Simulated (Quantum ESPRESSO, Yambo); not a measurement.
# Excitons of KCl (Sylvite): kernels and approximations, part 2 of 4

Wanted: excitons and ε₂ of KCl (Sylvite), with cost.

Quantum ESPRESSO 7.5 and Yambo 5.3.0; PBE and many-body steps on it, plane waves. Known limits of the many-body steps: not at the basis limit; bindings not settled in the k mesh.

So far. Step 4 (Screening and self-energy, 4×4×4 mesh, 149 bands …): The gap on the mesh goes from 5.19 eV to 8.08 eV, a correction of +2.89 eV. Step 5 (Empty states on the mesh, 4×4×4 mesh, 22 bands): On this mesh the gap is 5.190 eV.

## 7. Excitons

Light makes an electron and a hole together. The Bethe-Salpeter equation adds their screened attraction and their exchange, in a window of bands around the gap.

This step: Bethe-Salpeter equation on PBE with a scissors shift, plane waves, norm-conserving pseudopotentials.

Input file bse3.in:

```
optics
bss
bse
em1s
dipoles
rim_cut
RandQpts= 1000000
RandGvec= 1 RL
Chimod= "HARTREE"
BSKmod= "SEX"
BSEmod= "resonant"
BSSmod= "d"
BSENGexx= 20 Ry
BSENGBlk= 4 Ry
% BSEQptR
 1 | 1 |
%
% BSEBands
 6 | 12 |
%
% BEnRange
 0 | 10 | eV
%
% BDmRange
 0.1 | 0.1 | eV
%
BEnSteps= 101
% BLongDir
 1 | 0 | 0 |
%
% BndsRnXs
 2 | 22 |
%
NGsBlkXs= 4 Ry
% LongDrXs
 1 | 1 | 1 |
%
% KfnQP_E
 2.889 | 1.0 | 1.0 |
%
WRbsWF
FFTGvecs= 30 Ry
```

Launch:

```sh
$ OMP_NUM_THREADS=1 mpirun -n 4 yambo -F bse3.in -J bse3 -C bse3 > bse3.log
```

Log:

```text
 Yambo, version 5.3.0

 [02] CORE Variables Setup
 =========================

  [... cell, symmetries and grids as in the set-up ...]

  [02.05] Energies & Occupations
  ==============================

  [X] === General ===
  [X] Electronic Temperature                        :  0.000000  0.000000 [eV K]
  [X] Bosonic    Temperature                        :  0.000000  0.000000 [eV K]
  [X] Finite Temperature mode                       : no
  [X] El. density                                   :  0.25681E+24 [cm-3]
  [X] Fermi Level                                   :  0.904510 [eV]

  [X] === Gaps and Widths ===
  [X] Conduction Band Min                           :  5.189547 [eV]
  [X] Valence Band Max                              :  0.000000 [eV]
  [X] Filled Bands                                  :   8
  [X] Empty Bands                                   :   9  22
  [X] Direct Gap                                    :  5.189547 [eV]
  [X] Direct Gap localized at k                     :  1
  [X] Indirect Gap                                  :  5.189547 [eV]
  [X] Indirect Gap between kpts                     :  1  1
  [X] Last valence band width                       :  0.471834 [eV]
  [X] 1st conduction band width                     :  2.840959 [eV]

 [03] Transferred momenta grid and indexing
 ==========================================

 [BZ sampling] Q-grid is User defined and/or read from the database

 IBZ Q-points                                      :   8
 BZ  Q-points                                      :   64

 K/Q-points units:
 rlu = crystal or reduced units; cc = cartesian coordinates; iku = interal k-units

 Q [1]          [rlu]:  0.000000  0.000000  0.000000
 Q [2]          [rlu]: -0.15791E-17 -0.15791E-17  0.25000
 Q [3]          [rlu]:  0.17883E-18  0.17883E-18 -0.50000
 Q [4]          [rlu]: -0.51284E-17  0.25000      0.25000
 Q [5]          [rlu]:  0.14002E-17  0.25000      0.50000
 Q [6]          [rlu]:  0.17883E-18  0.25000     -0.25000
 Q [7]          [rlu]:  0.10257E-16 -0.50000     -0.50000
 Q [8]          [rlu]:  0.250000 -0.500000 -0.250000

  [03.01] X + BSE indexes
  =======================

   [03.01.01] Sigma indexes
   ========================

 [04] Coloumb potential Random Integration (RIM)
 ===============================================

  [04.01] RIM initialization
  ==========================

  * Diagonal components only detected *

  8 x (sBL volume)        :  0.073748 [a.u.]
  sBZ random points       :  1000000
  Points outside the sBZ  :   7999624
  RL volume               :  0.589987 [a.u.]
  Integrated volume       :  0.590014 [a.u.]

  [04.02] RIM integrals
  =====================

  Gamma point sphere radius             :  0.076068 [a.u.]
  Points outside the sphere             :   799635
  [Int_sBZ(q=0) 1/q^2]*(Vol_sBZ)^(-1/3) =:  7.763403
                                 should be <:  7.795600

  Summary of Coulomb integrals for non-metallic bands |Q|[au] RIM/Bare

  Q [1] 0.100000E-4 0.995870 * Q [2] 0.228785 1.064252
  Q [4] 0.264178 1.063621 * Q [6] 0.373605 1.026387
  Q [5] 0.438090 1.018937 * Q [3] 0.457571 1.016899
  Q [7] 0.528357 1.013120 * Q [8] 0.590721 1.010043

 [WARNING] [BS] User bands 6-12 break level degeneracy

 [05] External/Internal QP corrections
 =====================================

 [QP_apply] Action to be applied: USER defined scissor

  [05.01]  QP corrections report
  ==============================

  [K+QP] === General ===
  [K+QP] Electronic Temperature                     :  0.000000  0.000000 [eV K]
  [K+QP] Bosonic    Temperature                     :  0.000000  0.000000 [eV K]
  [K+QP] Finite Temperature mode                    : no
  [K+QP] El. density                                :  0.25681E+24 [cm-3]
  [K+QP] Fermi Level                                :  0.000000 [eV]

  [K+QP] === Gaps and Widths ===
  [K+QP] Conduction Band Min                        :  8.078547 [eV]
  [K+QP] Valence Band Max                           :  0.000000 [eV]
  [K+QP] Filled Bands                               :   8
  [K+QP] Empty Bands                                :   9  22
  [K+QP] Direct Gap                                 :  8.078547 [eV]
  [K+QP] Direct Gap localized at k                  :  1
  [K+QP] Indirect Gap                               :  8.078547 [eV]
  [K+QP] Indirect Gap between kpts                  :  1  1
  [K+QP] Last valence band width                    :  0.471834 [eV]
  [K+QP] 1st conduction band width                  :  2.840959 [eV]

  [coarse-grid] Minimum Bare Gap        [ev]:  5.189547
  [coarse-grid] Minimum Gap Correction  [ev]:  2.889000

  Eqp @ K [1]
   -27.1956     -12.1178     -10.6559     -10.6559     -10.6559    -0.113765E-7 -0.473975E-8   0.00000
    8.07855  11.25553  11.25553  11.25553  12.11343  12.11343  15.85982  18.88114
  Eqp @ K [2]
  -27.19029 -12.21674 -10.66051 -10.66051 -10.53004  -0.58552  -0.16816  -0.16816
    9.33441  11.04745  12.00086  12.00086  12.89987  12.89987  16.38073  17.16462
  Eqp @ K [3]
  -27.18497 -12.30319 -10.66511 -10.66511 -10.41589  -1.05181  -0.32487  -0.32487
   10.47144  11.49197  13.38990  13.38990  14.22046  14.22046  14.84053  14.84053
  Eqp @ K [4]
[...]
Eqp @ K [5]
[...]
10.27809  11.16619  12.98838  13.32672  13.50358  13.95125  14.61382  15.53715
  [... 2 further k-points ...]
  Eqp @ K [8]
  -27.18180 -12.11429 -10.75437 -10.75437 -10.56690  -0.48598  -0.47183  -0.47183
   10.91951  10.91951  12.32921  12.74363  14.52618  14.56528  14.87017  15.61208

 [06] Dipoles
 ============

  [06.01] Setup: observables and procedures
  =========================================

  [WARNING] [r,Vnl^pseudo] included in position and velocity dipoles.

  [WARNING] In case H contains other non local terms, these are neglected

 [07] Static Dielectric Matrix
 =============================

 [WR./bse3//ndb.em1s]------------------------------------------------------------
  Brillouin Zone Q/K grids (IBZ/BZ)                :    8   64    8   64
  RL vectors                                       :  1243 [WF]
  Coulomb cutoff potential                         : none
  Electronic Temperature                           :  0.000000 [K]
  Bosonic    Temperature                           :  0.000000 [K]
  Static diel. fun.  energies                      : Perdew, Burke & Ernzerhof(X)+Perdew, Burke & Ernzerhof(C)
  wavefunctions                                    : Perdew, Burke & Ernzerhof(X)+Perdew, Burke & Ernzerhof(C)
  Global Gauge                                     : length
  X matrix size                                    :   65
  X band range                                     :   2  22
  X e/h energy range                               : -1.000000 -1.000000 [eV]
  X Time ordering                                  : T
  X Hxc Kernel                                     : HARTREE
  X Drude frequency                                :  0.000000  0.000000
  X poles                                          :  100.0000 [o/o]
  RL vectors in the sum                            :  1243
  [r,Vnl] included                                 : yes
  Field direction                                  :  0.577350E-5  0.577350E-5  0.577350E-5
  BZ energy Double Grid                            : no
  BZ energy DbGd points                            : 0
  BZ Q point size factor                           : -1.000000
  X Optical Averaged directions                    : none

 [08] Bethe Salpeter Equation driver
 ===================================

  [08.01] Bethe Salpeter Equation @q1
  ===================================

   [08.01.01] Transition pre-analysis @q1
   ======================================

   [08.01.02] Transition Groups build-up @q1
   =========================================

   [BSK] Transition groups (total):  16
   [BSK] Size (resonant):   768
   [BSK]         (total):   768
   [BSK] N. of matrices :  1

   [08.01.03] Loading Dipoles @q1
   ==============================

   [08.01.04] Independent Particles properties @q1
   ===============================================

   ==========================================================

   [BSE] Exchange components :   645
   [BSE] Correlation components :   65  283

    [08.01.05.01] Screened interaction header I/O
    =============================================

    [08.01.05.02] Main kernel loop
    ==============================

    [08.01.05.03] Wave-Function Phases
    ==================================

    [BSE] WF phases found       :  49.21875 [o/o]

   [08.01.06] BSE solver(s) @q1
   ============================

   [08.01.07] Diago Solver @q1
   ===========================

 [11] Game Over & Game summary
```

This step gave:

```yaml
transitions_in_the_window: 768
direct_gap_of_the_transition_levels: 8.079 eV
lowest_state: 6.807 eV
first_strong_exciton_over_a_fiftieth_of_the_strongest_listed: 6.807 eV
binding_of_the_lowest_state_below_the_direct_gap: 1.271 eV
coulomb_term_of_one_mesh_cell: 1.195 eV
```

The binding is 1.1 times the screened Coulomb term of one mesh cell (1.19 eV), so it is not shown settled.

The lowest state lies at 6.807 eV, 1.271 eV under the direct gap.

Lines within 3 meV are set at the lowest of them, and the highest group, which the list may cut short, is left out. Lines of the exciton spectrum (strongest = 100):

| position (eV) | lines merged | strength, relative |
| --- | --- | --- |
| 6.807 | 3 | 81 |
| 7.729 | 3 | 100 |
| 8.129 | 3 | 0.0 |
| 8.241 | 3 | 0.0 |
| 8.318 | 5 | 50 |
| 8.350 | 3 | 0.0 |
| 8.376 | 2 | 0.0 |
| 8.528 | 1 | 0.0 |

Field along x; broadening 0.1 eV; transition window only. Limits: finite bands, cutoff and mesh; exciton not shown settled in the k mesh. The ε₂ by photon energy; read off at these points:

| photon energy (eV) | BSE | no electron-hole interaction |
| --- | --- | --- |
| 0.00 | 0.00494 | 0.00288 |
| 0.30 | 0.00532 | 0.00304 |
| 0.50 | 0.00561 | 0.00316 |
| 0.80 | 0.00608 | 0.00335 |
| 1.10 | 0.00661 | 0.00356 |
| 1.40 | 0.00722 | 0.00379 |
| 1.60 | 0.00768 | 0.00395 |
| 1.90 | 0.00845 | 0.00422 |
| 2.20 | 0.00936 | 0.00452 |
| 2.40 | 0.0101 | 0.00474 |
| 2.70 | 0.0113 | 0.00509 |
| 3.00 | 0.0127 | 0.00549 |
| 3.20 | 0.0138 | 0.00579 |
| 3.50 | 0.0159 | 0.00628 |
| 3.80 | 0.0184 | 0.00684 |
| 4.10 | 0.0217 | 0.00748 |
| 4.30 | 0.0244 | 0.00796 |
| 4.60 | 0.0297 | 0.00879 |
| 4.90 | 0.0372 | 0.00975 |
| 5.10 | 0.0441 | 0.0105 |
| 5.40 | 0.0594 | 0.0118 |
| 5.70 | 0.0862 | 0.0134 |
| 5.90 | 0.118 | 0.0147 |
| 6.20 | 0.225 | 0.0170 |
| 6.50 | 0.698 | 0.0201 |
| 6.80 | 6.57 | 0.0245 |
| 7.00 | 1.56 | 0.0286 |
| 7.30 | 0.733 | 0.0387 |
| 7.60 | 3.24 | 0.0633 |
| 7.70 | 7.65 | 0.0828 |
| 7.80 | 5.58 | 0.121 |
| 8.10 | 1.34 | 0.738 |
| 8.30 | 4.24 | 0.185 |
| 8.40 | 2.73 | 0.135 |
| 8.60 | 0.933 | 0.119 |
| 8.90 | 1.95 | 0.176 |
| 9.00 | 2.44 | 0.223 |
| 9.20 | 1.22 | 0.447 |
| 9.50 | 0.663 | 3.36 |
| 9.70 | 0.633 | 3.06 |
| 10.00 | 1.30 | 0.792 |

The program warns that the window of bands cuts a degenerate level, which breaks the symmetry of states and spectrum.

## 8. Triplet (no exchange term)

bse4.in, as its differences from bse3.in of step 7:

```diff
@@ -12,3 +12,3 @@
 BSSmod= "d"
-BSENGexx= 20 Ry
+BSENGexx= 1 RL
 BSENGBlk= 4 Ry
```

Launch:

```sh
$ OMP_NUM_THREADS=1 mpirun -n 4 yambo -F bse4.in -J bse4,bse3_W -C bse4 > bse4.log
```

Log:

```text
 Yambo, version 5.3.0

 [02] CORE Variables Setup
 =========================

  [... cell, symmetries and grids as in the set-up ...]

  [02.05] Energies & Occupations
  ==============================

  [X] === General ===
  [X] Electronic Temperature                        :  0.000000  0.000000 [eV K]
  [X] Bosonic    Temperature                        :  0.000000  0.000000 [eV K]
  [X] Finite Temperature mode                       : no
  [X] El. density                                   :  0.25681E+24 [cm-3]
  [X] Fermi Level                                   :  0.904510 [eV]

  [X] === Gaps and Widths ===
  [X] Conduction Band Min                           :  5.189547 [eV]
  [X] Valence Band Max                              :  0.000000 [eV]
  [X] Filled Bands                                  :   8
  [X] Empty Bands                                   :   9  22
  [X] Direct Gap                                    :  5.189547 [eV]
  [X] Direct Gap localized at k                     :  1
  [X] Indirect Gap                                  :  5.189547 [eV]
  [X] Indirect Gap between kpts                     :  1  1
  [X] Last valence band width                       :  0.471834 [eV]
  [X] 1st conduction band width                     :  2.840959 [eV]

 [03] Transferred momenta grid and indexing
 ==========================================

 IBZ Q-points                                      :   8
 BZ  Q-points                                      :   64

 K/Q-points units:
 rlu = crystal or reduced units; cc = cartesian coordinates; iku = interal k-units

 Q [1]          [rlu]:  0.000000  0.000000  0.000000
 Q [2]          [rlu]: -0.15791E-17 -0.15791E-17  0.25000
 Q [3]          [rlu]:  0.17883E-18  0.17883E-18 -0.50000
[...]
[K+QP] === Gaps and Widths ===
  [K+QP] Conduction Band Min                        :  8.078547 [eV]
  [K+QP] Valence Band Max                           :  0.000000 [eV]
  [K+QP] Filled Bands                               :   8
  [K+QP] Empty Bands                                :   9  22
  [K+QP] Direct Gap                                 :  8.078547 [eV]
  [K+QP] Direct Gap localized at k                  :  1
  [K+QP] Indirect Gap                               :  8.078547 [eV]
  [K+QP] Indirect Gap between kpts                  :  1  1
  [K+QP] Last valence band width                    :  0.471834 [eV]
  [K+QP] 1st conduction band width                  :  2.840959 [eV]

  [coarse-grid] Minimum Bare Gap        [ev]:  5.189547
  [coarse-grid] Minimum Gap Correction  [ev]:  2.889000

  Eqp @ K [1]
   -27.1956     -12.1178     -10.6559     -10.6559     -10.6559    -0.113765E-7 -0.473975E-8   0.00000
    8.07855  11.25553  11.25553  11.25553  12.11343  12.11343  15.85982  18.88114
  Eqp @ K [2]
  -27.19029 -12.21674 -10.66051 -10.66051 -10.53004  -0.58552  -0.16816  -0.16816
[...]
Eqp @ K [3]
[...]
Eqp @ K [4]
[...]
Eqp @ K [5]
[...]
[... 2 further k-points ...]
  Eqp @ K [8]
  -27.18180 -12.11429 -10.75437 -10.75437 -10.56690  -0.48598  -0.47183  -0.47183
   10.91951  10.91951  12.32921  12.74363  14.52618  14.56528  14.87017  15.61208

 [06] Dipoles
 ============

  [06.01] Setup: observables and procedures
  =========================================

  [WARNING] [r,Vnl^pseudo] included in position and velocity dipoles.

  [WARNING] In case H contains other non local terms, these are neglected

 [07] Static Dielectric Matrix
 =============================

    [08.01.05.02] Main kernel loop
    ==============================

    [08.01.05.03] Wave-Function Phases
    ==================================

    [BSE] WF phases found       :  49.21875 [o/o]

   [08.01.06] BSE solver(s) @q1
   ============================

   [08.01.07] Diago Solver @q1
   ===========================

 [11] Game Over & Game summary
```

The lowest triplet lies at 6.704 eV; without spin-orbit coupling triplets are dark, so no spectrum is read.

The program warns that the window of bands cuts a degenerate level, which breaks the symmetry of states and spectrum.

## 9. Empty states on the mesh, 6×6×6 mesh, 22 bands

This step: Quantum ESPRESSO 7.5; DFT, PBE, plane waves, norm-conserving pseudopotentials.

Input file pw.in:

```
&control
  calculation = 'nscf'
  prefix = 'x'
  outdir = 'o'
  pseudo_dir = 'pseudo'
/
&system
  ibrav = 0
  nat = 2
  ntyp = 2
  ecutwfc = 66.0
  nbnd = 22
  force_symmorphic = .true.
/
&electrons
  conv_thr = 1e-9
  electron_maxstep = 80
  diago_full_acc = .true.
  diago_thr_init = 5e-6
/
ATOMIC_SPECIES
  K 39.098 K.upf
  Cl 35.45 Cl.upf
CELL_PARAMETERS angstrom
  -0.0000000000 3.1464700000 3.1464700000
  3.1464700000 0.0000000000 3.1464700000
  3.1464700000 3.1464700000 -0.0000000000
ATOMIC_POSITIONS crystal
  K 0.0000000000 0.0000000000 0.0000000000
  Cl 0.5000000000 0.5000000000 0.5000000000
K_POINTS automatic
  6 6 6 0 0 0
```

Launch:

```sh
$ OMP_NUM_THREADS=1 mpirun -n 4 pw.x -nk 4 -in pw.in > pw.out
```

Log:

```text
[banner, memory and clock lines left out]
Program PWSCF v.7.5 starts

     Atomic positions and unit cell read from directory:
     o/x.save/

     Message from routine setup:
     using ibrav=0 with symmetry is DISCOURAGED, use correct ibrav instead

     G-vector sticks info

     bravais-lattice index     =            0
     lattice parameter (alat)  =       8.4089  a.u.
     unit-cell volume          =     420.4336 (a.u.)^3
     number of atoms/cell      =            2
     number of atomic types    =            2
     number of electrons       =        16.00
[...]
-26.2884 -11.2646  -9.7537  -9.7537  -9.6867   0.5912   0.8189   0.8189
     6.7284   9.1025   9.6125   9.6125  10.4956  10.4956  14.7178  15.8016
    16.0685  16.0685  17.4880  17.4880  19.0342  20.9206

          k = 0.2357 0.2357-0.2357 (  3801 PWs)   bands (ev):

   -26.2831 -11.3567  -9.7583  -9.7583  -9.5673   0.0753   0.6567   0.6567
     7.9538   9.1689  10.5379  10.5379  11.4235  11.4235  13.6692  14.2387
    14.2387  16.3378  16.3378  16.9038  17.8990  20.7636

          k =-0.3536-0.3536 0.3536 (  3798 PWs)   bands (ev):

     [... further k-points ...]

     highest occupied, lowest unoccupied level (ev):     0.9045    6.0941

     XML data file, pseudopotentials, collected wavefunctions
```

It took 4.1 s on 4 MPI ranks; peak memory 0.23 GiB.

This step gave:

```
gap                                                           : 5.190 eV
k of the valence top                                          : 0, 0, 0
k of the conduction bottom                                    : 0, 0, 0
least direct gap                                              : 5.190 eV
k points computed                                             : 16
lowest point of the top converged band, above the valence top : 18.27 eV
```

On this mesh the gap is 5.190 eV.

## 10. Conversion and set-up

This step: Yambo 5.3.0; conversion and set-up on PBE, plane waves, norm-conserving pseudopotentials.

Launch:

```sh
$ (cd o/x.save; p2y > p2y.log; mv SAVE ../..); yambo > setup.log
```

Log:

```text
 Yambo, version 5.3.0

 [02] CORE Variables Setup
 =========================

  [02.01] Unit cells
  ==================

  Cell kind             :  FCC
  Atoms in the cell     :  K  Cl
  number of K  atoms    :  1
  number of Cl atoms    :  1

  List of atomic masses
  Mass of K     :  39.09800
  Mass of Cl    :  35.45000

  List of atomic coordinates    : [cc]
  K1       :  0.000000  0.000000  0.000000  order 1
  Cl1       :  5.945967  5.945967  5.945967  order 2

  Alat factors          :  5.945967  5.945967  5.945967 [a.u.]
  Direct lattice volume :  420.4336 [a.u.]
[...]
Q [ 1]         [rlu]:  0.000000  0.000000  0.000000
 Q [ 2]         [rlu]:  0.48146E-17  0.48146E-17  0.16667
 Q [ 3]         [rlu]:  0.96292E-17  0.96292E-17  0.33333
[...]
Q [ 8]         [rlu]:  0.17883E-18  0.16667     -0.33333
 Q [ 9]         [rlu]: -0.96292E-17  0.16667     -0.16667
 Q [10]         [rlu]:  0.19428E-16  0.33333      0.33333
     [... 4 further rows ...]
 Q [15]         [rlu]:  0.166667  0.333333 -0.333333
 Q [16]         [rlu]:  0.166667 -0.500000 -0.333333

  [03.01] X indexes
  =================

   [03.01.01] Sigma indexes
   ========================

 [06] Game Over & Game summary
```

(Part 2 of 4 ends here.)

[Paths, hosts, dates, memory and timing lines, banners, echoed tables and standing remarks are left out of the program output.]

[Logs are printed without paths, hosts, clocks, repeated set-up lines and the standing remarks that a program may print on its own settings, such as how far it seeks lower states.]

[Runs of the session that timed out or met a known fault of the program may be left out.]

[Hosts, paths, dates, database ids (printed as entryN), source tags and the programs' standing remarks are cut or masked in the printed files.]
